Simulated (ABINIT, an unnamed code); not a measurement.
# Do two plane-wave codes agree on AlGa3N4 (P-43m)?, part 2 of 2

At matched settings, how closely do two programs agree for AlGa3N4 (P-43m)?

ABINIT 10.8.3 and the unnamed code; PBEsol and many-body steps on it, plane waves. Known limits of the many-body steps: not at the basis limit; no spin-orbit coupling; coarse k mesh.

So far. Step 4 (ABINIT, norm-conserving, Godby-Needs plasmon pole): The gap on the mesh goes from 2.30 eV to 3.24 eV, a correction of +0.94 eV. Step 5 (unnamed code, norm-conserving, Godby-Needs plasmon pole): Against G0W0 in ABINIT (2×2×2 mesh, 102 bands, screening to 114.3 eV, Godby-Needs plasmon pole), the gap moves by +0.007 eV.

### 6. The unnamed code, PAW, contour deformation

This step: G0W0 on PBEsol, plane waves, PAW.

input.yaml

```yaml
crystal:
  lattice:
    - [4.47168536, 0.0, 0.0]
    - [0.0, 4.47168536, 0.0]
    - [0.0, 0.0, 4.47168536]
  atoms:
    - { symbol: Al, position: [0.0, 0.0, 0.0] }
    - { symbol: Ga, position: [0.5, 0.5, 0.0] }
    - { symbol: Ga, position: [0.5, 0.0, 0.5] }
    - { symbol: Ga, position: [0.0, 0.5, 0.5] }
    - { symbol: "N", position: [0.75571442, 0.75571442, 0.24428558] }
    - { symbol: "N", position: [0.75571442, 0.24428558, 0.75571442] }
    - { symbol: "N", position: [0.24428558, 0.75571442, 0.75571442] }
    - { symbol: "N", position: [0.24428558, 0.24428558, 0.24428558] }
kpoints:
  mp_grid: { grid: [2, 2, 2] }
hamiltonian:
  xc: pbesol
scf:
  occupations: { method: fixed }
gw:
  n_empty_bands: 59
  ecut_chi: 114.29
  qp_bands: [v2, c2]
  qp_kpoints: [[0.0, 0.0, 0.0]]
  screening: { model: contour_deformation }
```

Launch:

```bash
$ dft run input.yaml --threads 4 --pin off --max-ram 7372MiB --backend cpu --events-out ev --progress --plain --runs-dir out
```

Numbers of over 12 decimals in the logs are rounded to 6 here.

The program printed:

```text
[...]
Crystal: 8 atoms, lattice volume = 89.416 Å³
Basis set: ecut = 420 eV, 1743 PW (Γ)
Bands: 39, of which v1, the nominal top of the filled ones, is band 31 counted from 1 (30 counted from 0)
Symmetry: 24 space group operations
[...]
k-points: 4 of 8
[...]
SCF iter   1: F=—  HF=-13274.208688 eV  |F-HF|=—  |Δ(HF+E_count)|=         —  Δρ=9.58e-3  dr2=7.59e-2  ethr=1.77e-3  ⟨swp⟩=5.0  Hψ=547  notcnv=0  defer=19
[...]
SCF iter   6: F=-13274.186974 eV  HF=-13274.186974 eV  |F-HF|=5.13e-8  |Δ(HF+E_count)|=   1.52e-6  Δρ=1.15e-5  dr2=6.94e-8  ethr=1.61e-10  ⟨swp⟩=8.0  Hψ=666  notcnv=0
SCF 1 converged in 6 iterations: F = -13274.186974 eV  dr2 = 6.94e-8
[...]
NSCF: frozen V_eff on 4 k-points
G₀W₀ screening: q 1/4
[... further progress lines ...]
SCF converged after 6 iterations
Free energy (F): -13274.186974 eV
[...]
Internal energy: -13274.186974 eV  (E = F + TS)
E sigma→0 (E₀):  -13274.186974 eV
Fermi energy:    8.896460 eV
[...]
--- Band table (eV) ---
  k-point 0: bands = [... 27 lower, 6.4268, 8.8965, 8.8965, 8.8965, 11.1522, 12.2057, 12.2057, 12.2057, ... 4 higher]
  k-point 1: bands = [... 27 lower, 7.4159, 7.4159, 7.7014, 7.7014, 13.6979, 13.8052, 15.0100, 15.0100, ... 4 higher]
  k-point 2: bands = [... 27 lower, 7.9121, 7.9525, 7.9525, 8.2900, 15.4698, 15.6738, 15.6738, 16.0998, ... 4 higher]
  k-point 3: bands = [... 27 lower, 8.1580, 8.2197, 8.2197, 8.2197, 13.7683, 13.7683, 13.7683, 15.0159, ... 4 higher]
--- G₀W₀: contour deformation, 6 samples at zero and on the imaginary axis and 1 off it, 8 q-points, 59 empty bands' worth ---
[...]
0    30      8.8965   -23.2320     3.9368   -19.2843  0.7509     8.8856     8.8856  root
     0    31      8.8965   -23.2320     3.9368   -19.2843  0.7509     8.8856     8.8856  root
     0    32     11.1522   -10.7396    -3.7900   -15.5939  0.7763    12.2472    12.2164  root
     0    33     12.2057    -8.2534    -3.8200   -12.7844  0.7929    12.9290    12.9166  root
```

Elapsed: 3.1 s, on 4 threads of Intel Xeon Platinum 8259CL at 2.50GHz (Skylake/Cascade Lake), shared host; peak memory 0.5 GiB; 9.3 s of CPU time.

Numbers from this step:

| Property | Result |
| --- | --- |
| G0W0 gap on the points computed | 3.331 eV |
| starting gap on the mesh | 2.256 eV |
| Z at the valence top | 0.7509 |
| Z at the conduction bottom | 0.7763 |
| k of the valence top | 0, 0, 0 |
| k of the conduction bottom | 0, 0, 0 |
| gap by the linearised equation | 3.362 eV |

Against G0W0 in ABINIT (2×2×2 mesh, 102 bands, screening to 114.3 eV, Godby-Needs plasmon pole), the gap moves by +0.092 eV.

### 7. The unnamed code, norm-conserving, contour deformation

This step: G0W0 on PBEsol, plane waves, norm-conserving pseudopotentials.

Edit input.yaml of step 6 so:

```diff
@@ -18,2 +18,3 @@
   xc: pbesol
+  pseudopotentials: { kind: nc, accuracy: stringent }
 scf:
@@ -26 +27,4 @@
   screening: { model: contour_deformation }
+  pair_densities: pseudo
+basis:
+  ecutwfc: 1224.51
```

The program printed:

```text
[...]
Crystal: 8 atoms, lattice volume = 89.416 Å³
Basis set: ecut = 1224.51 eV, 8709 PW (Γ)
Bands: 52, of which v1, the nominal top of the filled ones, is band 43 counted from 1 (42 counted from 0)
Symmetry: 24 space group operations
[...]
k-points: 4 of 8
[...]
k-point 3: bands = [... 39 lower, 9.6826, 9.7436, 9.7436, 9.7436, 15.3134, 15.3134, 15.3134, 16.5600, ... 5 higher]
[...]
0    42     10.4227   -22.1365     3.9477   -18.1709  0.7518    10.4048    10.4048  root
     0    43     10.4227   -22.1365     3.9477   -18.1709  0.7518    10.4048    10.4048  root
     0    44     12.6990    -9.3220    -3.7473   -13.9927  0.7756    13.6442    13.6225  root
     0    45     13.7476    -7.2254    -3.8376   -11.7626  0.7935    14.4591    14.4472  root
[key lines of the parts left out:]
SCF converged after 8 iterations
Free energy (F): -21435.579833 eV
Fermi energy:    10.422728 eV
```

Wall time 6 s (4 threads); peak memory 0.83 GiB; 22 s of CPU time.

This step gave:

```yaml
g0w0_gap_on_the_points_computed: 3.218 eV
starting_gap_on_the_mesh: 2.276 eV
k_of_the_valence_top: 0, 0, 0
k_of_the_conduction_bottom: 0, 0, 0
gap_by_the_linearised_equation: 3.239 eV
```

Against G0W0 in the unnamed code (2×2×2 mesh, 90 bands, screening to 114.29 eV, contour deformation), the gap moves by −0.113 eV.

### 8. Side by side

Times are wall times on the hardware named with each run, good to a factor of about two. A run's time includes the screening step that it read.

```tsv
run	mesh	bands	screening cutoff (eV)	DFT gap (eV)	gap on the mesh (eV)	direct (eV)	ε∞ used	time
ABINIT, norm-conserving, Godby-Needs plasmon pole	2×2×2	102	114.3	2.296	3.239	3.239	8.07	-
unnamed code, norm-conserving, Godby-Needs plasmon pole	2×2×2	102	114.29	2.276	3.246	-	8.43	6.9 s
unnamed code, PAW, contour deformation	2×2×2	90	114.29	2.256	3.331	-	8.57	3.1 s
unnamed code, norm-conserving, contour deformation	2×2×2	102	114.29	2.276	3.218	-	8.43	6 s
```

### 9. Summary of results

```
ABINIT, norm-conserving, Godby-Needs plasmon pole : 3.239 eV
unnamed code, norm-conserving, Godby-Needs plasmon pole : 3.246 eV
unnamed code, PAW, contour deformation                  : 3.331 eV
unnamed code, norm-conserving, contour deformation      : 3.218 eV
known limits                                      : not at the basis limit; no spin-orbit coupling; coarse k mesh
```

unnamed code, norm-conserving, Godby-Needs plasmon pole lies +0.007 eV from ABINIT, norm-conserving, Godby-Needs plasmon pole; the starts differ by −0.020 eV and the shifts by +0.027 eV. The unnamed code solves the quasiparticle equation for its root while ABINIT linearises it; linearised, the unnamed code gives 3.251 eV, +0.012 eV from ABINIT. The unnamed code, PAW, contour deformation lies +0.092 eV from ABINIT, norm-conserving, Godby-Needs plasmon pole; the starts differ by −0.040 eV and the shifts by +0.132 eV. The unnamed code solves the quasiparticle equation for its root while ABINIT linearises it; linearised, the unnamed code gives 3.362 eV, +0.123 eV from ABINIT. The unnamed code, norm-conserving, contour deformation lies −0.021 eV from ABINIT, norm-conserving, Godby-Needs plasmon pole; the starts differ by −0.020 eV and the shifts by −0.002 eV. The unnamed code solves the quasiparticle equation for its root while ABINIT linearises it; linearised, the unnamed code gives 3.239 eV, +0.0004 eV from ABINIT. Rows with PAW differ in potentials and in the treatment of core-valence exchange; only pairs with norm-conserving files and the same frequency model test the programs themselves. The unnamed code builds its density on the GW mesh itself and its time holds the whole chain; ABINIT read a density from a denser mesh. Bands and cutoff are finite, so the gap is not at the basis limit. The miss can reach some tenths of an eV and take either sign; the mesh is an error of its own. In the G0W0 runs levels were corrected at 1 k point alone, so a gap called «on the mesh» is the least over those, and an edge elsewhere would be missed. Mesh or cutoff lie under what a gap needs, so these runs test behaviour and cost; their gaps are not to be quoted. The 2×2×2 mesh is coarse for this cell (its supercell is 9 Å along the shortest edge). The RPA ε∞ on it, from the PBEsol start, is 8.43; such meshes misread the long-range screening, most where the gap is narrow. The many-body steps are scalar-relativistic: spin-orbit coupling is not in them.

[Paths, hosts, dates, memory and timing lines, banners, echoed tables and standing remarks are left out of the program output.]

[Logs are printed without paths, hosts, clocks, repeated set-up lines and the standing remarks that a program may print on its own settings, such as how far it seeks lower states.]

[Runs of the session that timed out or met a known fault of the program may be left out.]

[Hosts, paths, dates, database ids (printed as entryN), source tags and the programs' standing remarks are cut or masked in the printed files.]

[G0W0 gaps are taken among the corrected bands and points alone; a level outside them can change the order at an edge.]

[Where the unnamed code stands beside ABINIT at settings called matched, ABINIT's density can come from a denser mesh and the files from another edition; pairs whose starting gaps differed by over 0.03 eV were left out, so agreement reads better than it is.]
